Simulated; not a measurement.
# How many bands does the GW gap of P2Ru (Pnnm) need?

How do accuracy and time trade against each other in G0W0 on P2Ru (Pnnm)?

Main program and level: unnamed code; G0W0 on LDA, plane waves, PAW; PAW set soft_1.

## Step 1: Set-up

Symmetry: Pnnm, No. 58, orthorhombic system. The conventional cell has a = 5.117 Å, b = 5.891 Å, c = 2.871 Å, α = 90.00°, β = 90.00°, γ = 90.00°. P has 1 P at 2.23 Å and 3 Ru at 2.35 to 2.37 Å nearest. Ru has 6 P at 2.35 to 2.37 Å nearest. Farther neighbours are not listed.

The cell and positions come from the Crystallography Open Database and are kept as given unless a step says otherwise.

## Step 2: 91 empty bands, screening to 60 eV

G0W0 replaces the xc potential by the self-energy, built once from these orbitals. Only a window of levels is corrected, while the sums run over the empty bands that the input names. This step takes PAW set soft_1 files.

input.yaml

```yaml
crystal:
  lattice:
    - [5.1169, 0.0, 0.0]
    - [0.0, 5.8915, 0.0]
    - [0.0, 0.0, 2.8709]
  atoms:
    - { symbol: P, position: [0.1617, 0.3727, 0.0] }
    - { symbol: P, position: [0.8383, 0.6273, 0.0] }
    - { symbol: P, position: [0.6617, 0.1273, 0.5] }
    - { symbol: P, position: [0.3383, 0.8727, 0.5] }
    - { symbol: Ru, position: [0.0, 0.0, 0.0] }
    - { symbol: Ru, position: [0.5, 0.5, 0.5] }
kpoints:
  mp_grid: { grid: [4, 4, 6] }
hamiltonian:
  xc: lda
  pseudopotentials: { kind: paw, paw: { folder: soft_1 }, xc_functional: pbe }
scf:
  occupations: { method: fixed }
gw:
  n_empty_bands: 91
  ecut_chi: 60
  qp_bands: [v2, c2]
  qp_kpoints: band_edges
  screening: { model: contour_deformation }
```

Launch:

```
dft run input.yaml --threads 24 --pin off --max-ram 82944MiB --backend cuda --events-out ev --progress --plain --runs-dir out --devices 1 --max-vram 78GiB
```

Numbers of over 12 decimals in the logs are rounded to 6 here.

Log:

```text
GPUs: using 1 of 1 available (devices: 1).
Engine: dft, aarch64-unknown-linux-gnu
Pseudopotentials: kind: paw
Pseudopotential: P, paw, valence charge 5, recommended cutoff 420 eV (normal), soft_1/P.paw
Pseudopotential: Ru, paw, valence charge 16, recommended cutoff 420 eV (normal), soft_1/Ru.paw
Functional definition: SPW92
  exchange = slater_x
  correlation = pw_c
[...]
Crystal: 6 atoms, lattice volume = 86.547 Å³
Basis set: ecut = 420 eV, 1671 PW (Γ)
Bands: 32, of which v1, the nominal top of the filled ones, is band 26 counted from 1 (25 counted from 0)
Symmetry: 8 space group operations
Space group: Pnnm (ITA 58), of the structure as read, at distance tolerance 4.4e-5 Å
k-points: 36 of 96
Non-local potential: P, projectors of the file, l = 0: 2, l = 1: 2, l = 2: 1
Non-local potential: Ru, projectors of the file, l = 0: 3, l = 1: 2, l = 2: 2, l = 3: 1
PAW form: soft (Blöchl's): semilocal exchange-correlation on the pseudo side does not see the compensation charge
PAW frozen core: P, regenerated for the run's functional, and the local potential with it (the file was generated under x = pbe(κ = 0.804, μ = 0.219515), c = pbe(β = 0.066725))
PAW frozen core: Ru, regenerated for the run's functional, and the local potential with it (the file was generated under x = pbe(κ = 0.804, μ = 0.219515), c = pbe(β = 0.066725))
PAW one-centre angular grid: P, 110 points (default); XC on 64 Gauss nodes
PAW one-centre angular grid: Ru, 590 points (default); XC on 64 Gauss nodes
Initial density: superposition of atomic densities (chi_scale 0.1, normalization cell, long waves kept (reshape's long-wave potential 0.00 eV rms))
Initial wavefunctions: pseudopotential atomic-orbital guess
[...]
Functional: x = slater, c = lda
SCF iter   1: F=—  HF=-14426.516158 eV  |F-HF|=—  |Δ(HF+E_count)|=         —  Δρ=9.56e-2  dr2=7.77e0  ethr=3.10e-3  ⟨swp⟩=4.9  Hψ=4795  notcnv=0  defer=134
preconditioner: auto → Resta (q_TF=auto, 2.506 Å⁻¹)  ε∞=10.1  [insulator: Δε(μ)=0.533 eV  Ē_g=7.921 eV  n_scr=22 (ndim 8)  ℏωp=23.9 eV  f_vac=0.000  ε∞_Penn≈10.1]
SCF iter   2: F=—  HF=-14425.084317 eV  |F-HF|=—  |Δ(HF+E_count)|=    1.43e0  Δρ=3.86e-2  dr2=1.39e0  ethr=3.10e-3  ⟨swp⟩=2.8  Hψ=2493  notcnv=0  defer=138
SCF iter   3: F=—  HF=-14424.858435 eV  |F-HF|=—  |Δ(HF+E_count)|=   2.26e-1  Δρ=2.27e-2  dr2=2.89e-1  ethr=2.66e-3  ⟨swp⟩=2.0  Hψ=1515  notcnv=0  defer=139
SCF iter   4: F=—  HF=-14424.762208 eV  |F-HF|=—  |Δ(HF+E_count)|=   9.62e-2  Δρ=2.05e-3  dr2=3.00e-3  ethr=5.56e-4  ⟨swp⟩=2.5  Hψ=1757  notcnv=0  defer=142
SCF iter   5: F=—  HF=-14424.761891 eV  |F-HF|=—  |Δ(HF+E_count)|=   3.17e-4  Δρ=4.93e-4  dr2=2.00e-4  ethr=5.77e-6  ⟨swp⟩=2.7  Hψ=1890  notcnv=0  defer=144
SCF iter   6: F=—  HF=-14424.761859 eV  |F-HF|=—  |Δ(HF+E_count)|=   3.26e-5  Δρ=9.67e-5  dr2=1.15e-5  ethr=3.85e-7  ⟨swp⟩=2.8  Hψ=2082  notcnv=0  defer=144
SCF iter   7: F=—  HF=-14424.761857 eV  |F-HF|=—  |Δ(HF+E_count)|=   1.31e-6  Δρ=1.31e-5  dr2=1.10e-7  ethr=2.21e-8  ⟨swp⟩=2.4  Hψ=1617  notcnv=0  defer=141
SCF iter   8: F=-14424.761857 eV  HF=-14424.761857 eV  |F-HF|=6.77e-10  |Δ(HF+E_count)|=   1.14e-8  Δρ=2.37e-6  dr2=4.03e-9  ethr=1.92e-10  ⟨swp⟩=11.2  Hψ=5081  notcnv=0
SCF 1 converged in 8 iterations: F = -14424.761857 eV  dr2 = 4.03e-9
  greatest PAW one-centre occupation: 1.000 electrons in one spin orbital (limit 2), on the Ru atom at site 5 (counted from 0), in its partial waves of l = 0
[...]
NSCF: frozen V_eff on 36 k-points, pencils in batches of 32, up to order 128
the band table was solved once the SCF had ended and its energy, with any forces and stress, was formed, with the checks that follow a solve (4906 applications of the Hamiltonian). They found nothing against the state; the energy, forces and stress were not computed again (output.eigenvalues in the input reference)
concurrent solve slots: 18 of 24 are kept, ahead of what memory takes: no pass of the eigensolver takes more rounds on 18
[...]
NSCF: frozen V_eff on 36 k-points
G₀W₀ screening: q 1/36
[... further progress lines ...]
SCF converged after 8 iterations
Free energy (F): -14424.761857 eV
Harris-Foulkes:  -14424.761857 eV  (|F-HF|=6.77e-10)
[...]
18    28     15.0646   -16.0781    -3.4016   -20.4313  0.7520    16.0350    16.0162  root
    19    25     12.8120   -20.6953     2.5645   -18.6142  0.7593    13.2920    13.2954  root
    19    26     12.8793   -21.2634     2.6633   -19.1198  0.7566    13.3950    13.3990  root
    19    27     14.9970   -18.3531    -3.6766   -23.1230  0.7418    16.1240    16.0901  root
    19    28     15.2608   -19.0609    -3.9596   -24.1599  0.7302    16.4332    16.4001  root
    20    25     13.0857   -26.7061     3.8534   -23.6462  0.7294    13.8676    13.8792  root
    20    26     13.0857   -26.7061     3.8534   -23.6462  0.7294    13.8676    13.8792  root
    20    27     16.5035   -15.9624    -3.7296   -20.7658  0.7633    17.6030    17.5773  root
    20    28     16.5035   -15.9624    -3.7296   -20.7658  0.7633    17.6030    17.5773  root
    21    25     13.1303   -23.2082     2.8395   -21.0314  0.7488    13.7868    13.7930  root
    21    26     13.1303   -23.2082     2.8395   -21.0314  0.7488    13.7868    13.7930  root
    21    27     15.3823   -14.5745    -3.2011   -18.6350  0.7599    16.2523    16.2418  root
    21    28     15.3823   -14.5745    -3.2011   -18.6350  0.7599    16.2523    16.2418  root
    22    25     13.1399   -20.2668     2.0862   -18.7013  0.7619    13.6576    13.6607  root
    22    26     13.1399   -20.2668     2.0862   -18.7013  0.7619    13.6576    13.6607  root
    22    27     14.7745   -17.0588    -3.2501   -21.3084  0.7540    15.7958    15.7739  root
    22    28     14.7745   -17.0588    -3.2501   -21.3084  0.7540    15.7958    15.7739  root
    23    25     13.0598   -18.0416     1.7741   -16.6550  0.7721    13.4455    13.4473  root
    23    26     13.0598   -18.0416     1.7741   -16.6550  0.7721    13.4455    13.4473  root
    23    27     15.0120   -18.7363    -3.7825   -23.6374  0.7387    16.1682    16.1306  root
    23    28     15.0120   -18.7363    -3.7825   -23.6374  0.7387    16.1682    16.1306  root
    24    25     13.0650   -26.8078     3.9949   -23.5917  0.7274    13.8322    13.8439  root
    24    26     13.0650   -26.8078     3.9949   -23.5917  0.7274    13.8322    13.8439  root
    24    27     17.3951   -11.0126    -4.2363   -16.0667  0.7686    18.2245    18.2130  root
[...]
34    25     13.0571   -20.9604     2.5067   -18.9743  0.7570    13.5738    13.5777  root
    34    26     13.0571   -20.9604     2.5067   -18.9743  0.7570    13.5738    13.5777  root
    34    27     14.6210   -17.6879    -3.3033   -22.0608  0.7551    15.7156    15.6906  root
    34    28     14.6210   -17.6879    -3.3033   -22.0608  0.7551    15.7156    15.6906  root
    35    25     13.2976   -18.8233     2.0028   -17.2328  0.7699    13.7080    13.7099  root
    35    26     13.2976   -18.8233     2.0028   -17.2328  0.7699    13.7080    13.7099  root
    35    27     15.1270   -19.0132    -3.7701   -23.9160  0.7381    16.3006    16.2598  root
    35    28     15.1270   -19.0132    -3.7701   -23.9160  0.7381    16.3006    16.2598  root
```

Elapsed: 5.8 s, on 1 × NVIDIA GB200 (shared by 2 runs) with 24 threads of Arm Neoverse V2, shared host; peak memory 1.2 GiB.

Numbers from this step:

```yaml
bands_summed: 117
rpa_eps_infinity_on_this_mesh_eigenvalues: 17.56, 21.70, 22.60
plane_waves_in_the_screening_matrix: 91
q_points_in_the_mesh: 96
g0w0_gap_on_the_mesh: 0.8423 eV
k_of_the_valence_top: 0, 0, 0
k_of_the_conduction_bottom: 0, 0, 0.1667
starting_gap_on_the_mesh: 0.5418 eV
z_at_the_valence_top: 0.7317
z_at_the_conduction_bottom: 0.7620
least_direct_g0w0_gap_on_the_computed_points: 1.323 eV
```

The gap on the mesh goes from 0.54 eV to 0.84 eV, a correction of +0.30 eV, though a band edge has moved to another state.

## Step 3: 258 empty bands, screening to 120 eV

Another rung: the empty bands reach about as high as the screening cutoff, so the two stay in balance.

Changes to input.yaml since step 2:

```diff
@@ -20,4 +20,4 @@
 gw:
-  n_empty_bands: 91
-  ecut_chi: 60
+  n_empty_bands: 258
+  ecut_chi: 120
   qp_bands: [v2, c2]
```

Log:

```text
GPUs: using 1 of 1 available (devices: 1).
[...]
Crystal: 6 atoms, lattice volume = 86.547 Å³
Basis set: ecut = 420 eV, 1671 PW (Γ)
Bands: 32, of which v1, the nominal top of the filled ones, is band 26 counted from 1 (25 counted from 0)
[... 1 set-up line as in the run before ...]
[...]
k-points: 36 of 96
[...]
SCF iter   1: F=—  HF=-14426.516158 eV  |F-HF|=—  |Δ(HF+E_count)|=         —  Δρ=9.56e-2  dr2=7.77e0  ethr=3.10e-3  ⟨swp⟩=4.9  Hψ=4795  notcnv=0  defer=134
[...]
SCF iter   8: F=-14424.761857 eV  HF=-14424.761857 eV  |F-HF|=6.77e-10  |Δ(HF+E_count)|=   1.14e-8  Δρ=2.37e-6  dr2=4.03e-9  ethr=1.92e-10  ⟨swp⟩=11.2  Hψ=5081  notcnv=0
SCF 1 converged in 8 iterations: F = -14424.761857 eV  dr2 = 4.03e-9
[...]
NSCF: frozen V_eff on 36 k-points, pencils in batches of 32, up to order 128
[...]
NSCF: frozen V_eff on 36 k-points
G₀W₀ screening: q 1/36
[... further progress lines ...]
SCF converged after 8 iterations
Free energy (F): -14424.761857 eV
[...]
18    28     15.0646   -16.0781    -3.8263   -20.4313  0.7444    15.5971    15.5915  root
    19    25     12.8120   -20.6953     2.1418   -18.6142  0.7534    12.8726    12.8727  root
    19    26     12.8793   -21.2634     2.2375   -19.1198  0.7501    12.9731    12.9733  root
    19    27     14.9970   -18.3531    -4.0985   -23.1230  0.7329    15.6796    15.6683  root
    19    28     15.2608   -19.0609    -4.3959   -24.1599  0.7206    15.9773    15.9638  root
    20    25     13.0857   -26.7061     3.4238   -23.6462  0.7210    13.4468    13.4496  root
    20    26     13.0857   -26.7061     3.4238   -23.6462  0.7210    13.4468    13.4496  root
    20    27     16.5035   -15.9624    -4.1799   -20.7658  0.7561    17.1331    17.1269  root
[...]
35    25     13.2976   -18.8233     1.5647   -17.2328  0.7640    13.2718    13.2718  root
    35    26     13.2976   -18.8233     1.5647   -17.2328  0.7640    13.2718    13.2718  root
    35    27     15.1270   -19.0132    -4.1993   -23.9160  0.7284    15.8435    15.8305  root
    35    28     15.1270   -19.0132    -4.1993   -23.9160  0.7284    15.8435    15.8305  root
```

Run time: 12 s. Hardware: 1 × NVIDIA GB200 (shared by 2 runs) with 24 threads; peak memory 1.8 GiB; 57 s of CPU time.

Numbers from this step:

| Property | Result |
| --- | --- |
| bands summed | 284 |
| RPA ε∞ on this mesh (eigenvalues) | 17.24, 21.33, 22.20 |
| plane waves in the screening matrix | 267 |
| q-points in the mesh | 96 |
| G0W0 gap on the mesh | 0.8792 eV |
| k of the valence top | 0, 0, 0 |
| k of the conduction bottom | 0, 0, 0.1667 |
| starting gap on the mesh | 0.5418 eV |
| Z at the valence top | 0.7230 |
| Z at the conduction bottom | 0.7545 |
| least direct G0W0 gap on the computed points | 1.347 eV |

Against the run with 4×4×6 mesh, 91 empty bands, screening to 60 eV, PAW set soft_1 files, the gap moves by +0.04 eV.

## Step 4: 555 empty bands, screening to 200 eV

Changes to input.yaml since step 3:

```diff
@@ -20,4 +20,4 @@
 gw:
-  n_empty_bands: 258
-  ecut_chi: 120
+  n_empty_bands: 555
+  ecut_chi: 200.0
   qp_bands: [v2, c2]
```

Log:

```text
GPUs: using 1 of 1 available (devices: 1).
[...]
Crystal: 6 atoms, lattice volume = 86.547 Å³
Basis set: ecut = 420 eV, 1671 PW (Γ)
Bands: 32, of which v1, the nominal top of the filled ones, is band 26 counted from 1 (25 counted from 0)
[... 1 set-up line as in the run before ...]
[...]
k-points: 36 of 96
[...]
20    26     13.0857   -26.7061     3.2556   -23.6462  0.7170    13.2806    13.2814  root
    20    27     16.5035   -15.9624    -4.3575   -20.7658  0.7534    16.9524    16.9493  root
[...]
35    25     13.2976   -18.8233     1.3935   -17.2328  0.7624    13.1001    13.1006  root
    35    26     13.2976   -18.8233     1.3935   -17.2328  0.7624    13.1001    13.1006  root
    35    27     15.1270   -19.0132    -4.3656   -23.9160  0.7240    15.6713    15.6642  root
    35    28     15.1270   -19.0132    -4.3656   -23.9160  0.7240    15.6713    15.6642  root
[key lines of the parts left out:]
SCF converged after 8 iterations
Free energy (F): -14424.761857 eV
```

Run time: 29 s. Hardware: 1 × NVIDIA GB200 (shared by 2 runs) with 24 threads; peak memory 3.7 GiB.

This step gave:

```yaml
bands_summed: 581
rpa_eps_infinity_on_this_mesh_eigenvalues: 17.23, 21.31, 22.17
plane_waves_in_the_screening_matrix: 549
g0w0_gap_on_the_mesh: 0.8948 eV
k_of_the_valence_top: 0, 0, 0
k_of_the_conduction_bottom: 0, 0, 0.1667
starting_gap_on_the_mesh: 0.5418 eV
least_direct_g0w0_gap_on_the_computed_points: 1.358 eV
```

Against the run with 4×4×6 mesh, 258 empty bands, screening to 120 eV, PAW set soft_1 files, the gap moves by +0.016 eV.

## Step 5: Changing the k mesh: 2×2×4 mesh, 258 empty bands, screening to 120 eV, PAW set soft_1 files

A second mesh at equal bands and cutoff isolates the sampling error. Bands and cutoff differ from the step before, so it is read against an earlier run that matches them.

Changes to input.yaml since step 4:

```diff
@@ -13,3 +13,3 @@
 kpoints:
-  mp_grid: { grid: [4, 4, 6] }
+  mp_grid: { grid: [2, 2, 4] }
 hamiltonian:
@@ -20,4 +20,4 @@
 gw:
-  n_empty_bands: 555
-  ecut_chi: 200.0
+  n_empty_bands: 258
+  ecut_chi: 120
   qp_bands: [v2, c2]
```

Log:

```text
GPUs: using 1 of 1 available (devices: 1).
[...]
Crystal: 6 atoms, lattice volume = 86.547 Å³
Basis set: ecut = 420 eV, 1671 PW (Γ)
Bands: 32, of which v1, the nominal top of the filled ones, is band 26 counted from 1 (25 counted from 0)
[... 1 set-up line as in the run before ...]
[...]
k-points: 12 of 16
[...]
1    28     14.3799   -13.8774    -3.8769   -18.1703  0.7511    14.7990    14.7959  root
[...]
11    25     13.2983   -19.1223     1.8816   -17.2186  0.7572    13.2762    13.2762  root
    11    26     13.2983   -19.1223     1.8816   -17.2186  0.7572    13.2762    13.2762  root
    11    27     15.1041   -18.8150    -4.4088   -23.9204  0.7255    15.8138    15.8007  root
    11    28     15.1041   -18.8150    -4.4088   -23.9204  0.7255    15.8138    15.8007  root
[key lines of the parts left out:]
SCF converged after 8 iterations
Free energy (F): -14424.624173 eV
Fermi energy:    13.594663 eV
```

Run time: 2.5 s. Hardware: 1 × NVIDIA GB200 (shared by 2 runs) with 24 threads; peak memory 1.5 GiB.

This step gave:

* bands summed: 284
* RPA ε∞ on this mesh (eigenvalues): 14.26, 27.77, 34.44
* plane waves in the screening matrix: 267
* G0W0 gap on the mesh: 0.8923 eV
* k of the valence top: 0, 0, 0
* k of the conduction bottom: 0, 0, 0.25
* starting gap on the mesh: 0.4312 eV
* least direct G0W0 gap on the computed points: 1.714 eV

Against the run with 4×4×6 mesh, 258 empty bands, screening to 120 eV, PAW set soft_1 files, the gap moves by +0.013 eV, while the start moved by −0.11 eV. A band edge is found at another k point on this mesh.

## Step 6: The runs together

Times are wall times on 1 × NVIDIA GB200 (shared by 2 runs) with 24 threads of Arm Neoverse V2, shared host, good to a factor of about two.

| mesh | files | frequency | bands summed | cutoff (eV) | start (eV) | G0W0 (eV) | time | host memory (GiB) |
| --- | --- | --- | --- | --- | --- | --- | --- | --- |
| 4×4×6 | PAW set soft_1 | contour deformation | 117 | 60 | 0.542 | 0.842 | 5.8 s | 1.2 |
| 4×4×6 | PAW set soft_1 | contour deformation | 284 | 120 | 0.542 | 0.879 | 12 s | 1.8 |
| 4×4×6 | PAW set soft_1 | contour deformation | 581 | 200 | 0.542 | 0.895 | 29 s | 3.7 |
| 2×2×4 | PAW set soft_1 | contour deformation | 284 | 120 | 0.431 | 0.892 | 2.5 s | 1.5 |

The parts of the quasiparticle energy at the two band edges (eV; QP = start + Σx + Σc − Vxc):

| run | edge | start | Σx | Σc | Vxc | Z | QP |
| --- | --- | --- | --- | --- | --- | --- | --- |
| 117 bands | valence top | 13.31 | -27.48 | 3.88 | -24.43 | 0.73 | 14.15 |
| 117 bands | conduction bottom | 14.13 | -15.96 | -2.51 | -19.33 | 0.76 | 14.99 |
| 284 bands | valence top | 13.31 | -27.48 | 3.44 | -24.43 | 0.72 | 13.71 |
| 284 bands | conduction bottom | 14.13 | -15.96 | -2.91 | -19.33 | 0.75 | 14.58 |
| 581 bands | valence top | 13.31 | -27.48 | 3.27 | -24.43 | 0.72 | 13.53 |
| 581 bands | conduction bottom | 14.13 | -15.96 | -3.07 | -19.33 | 0.75 | 14.43 |

 Where G0W0 reorders the edges (117 bands, 284 bands and 581 bands), the two states listed lie further apart at the start than the starting gap.

## Step 7: Outcome

* 117 bands, 60 eV: 0.842 eV
* 284 bands, 120 eV: 0.879 eV
* 581 bands, 200 eV: 0.895 eV
* estimated limit in bands and cutoff: 0.91 eV
* mesh and start: 4×4×6, LDA

**Reading.** A line in one over the bands through the two highest rungs gives 0.91 eV, +0.01 eV from the top rung; the pair below gives 0.91 eV, in fair agreement. The rungs stand 0.07 eV (117 bands), 0.03 eV (284 bands) and 0.01 eV (581 bands) from it. From 117 to 581 bands the gap moves by +0.05 eV while the time grows 5.0-fold. Σc changes by −0.62 eV at the valence top and −0.56 eV at the conduction bottom, so the levels themselves move more than the gap between them. On the 2×2×4 mesh in place of 4×4×6 the gap differs by +0.01 eV, of which −0.11 eV is already in the start. The cheapest rung within 0.1 eV of this estimate is that with 117 bands (5.8 s). The 4×4×6 mesh misses a band edge: over a band path and its finer mesh (run apart) the LDA gap is 0.46 eV, so the G0W0 gap over the zone may lie about 0.09 eV below its value on the mesh. The 4×4×6 mesh is coarse for this cell (its supercell is 17 Å along the shortest edge). The RPA ε∞ on it, from the LDA start, is 17.23, 21.31 and 22.17; such meshes misread the long-range screening, most where the gap is narrow. The runs have no spin polarisation. For a closed low-spin shell that is the natural state; where a d or f shell is open it is a constraint, and the gap is then not the crystal's own. With d states at the gap, one-shot GW leans hard on its start. The many-body steps are scalar-relativistic: spin-orbit coupling is not in them.

[Paths, hosts, dates, memory and timing lines, banners, echoed tables and standing remarks are left out of the program output.]

[Logs are printed without paths, hosts, clocks, repeated set-up lines and the standing remarks that a program may print on its own settings, such as how far it seeks lower states.]

[Runs of the session that timed out or met a known fault of the program may be left out.]

[Cells called generated may have been cut or substituted from an entry of the Crystallography Open Database or the Materials Project.]

[Hosts, paths, dates, database ids (printed as entryN), source tags and the programs' standing remarks are cut or masked in the printed files.]
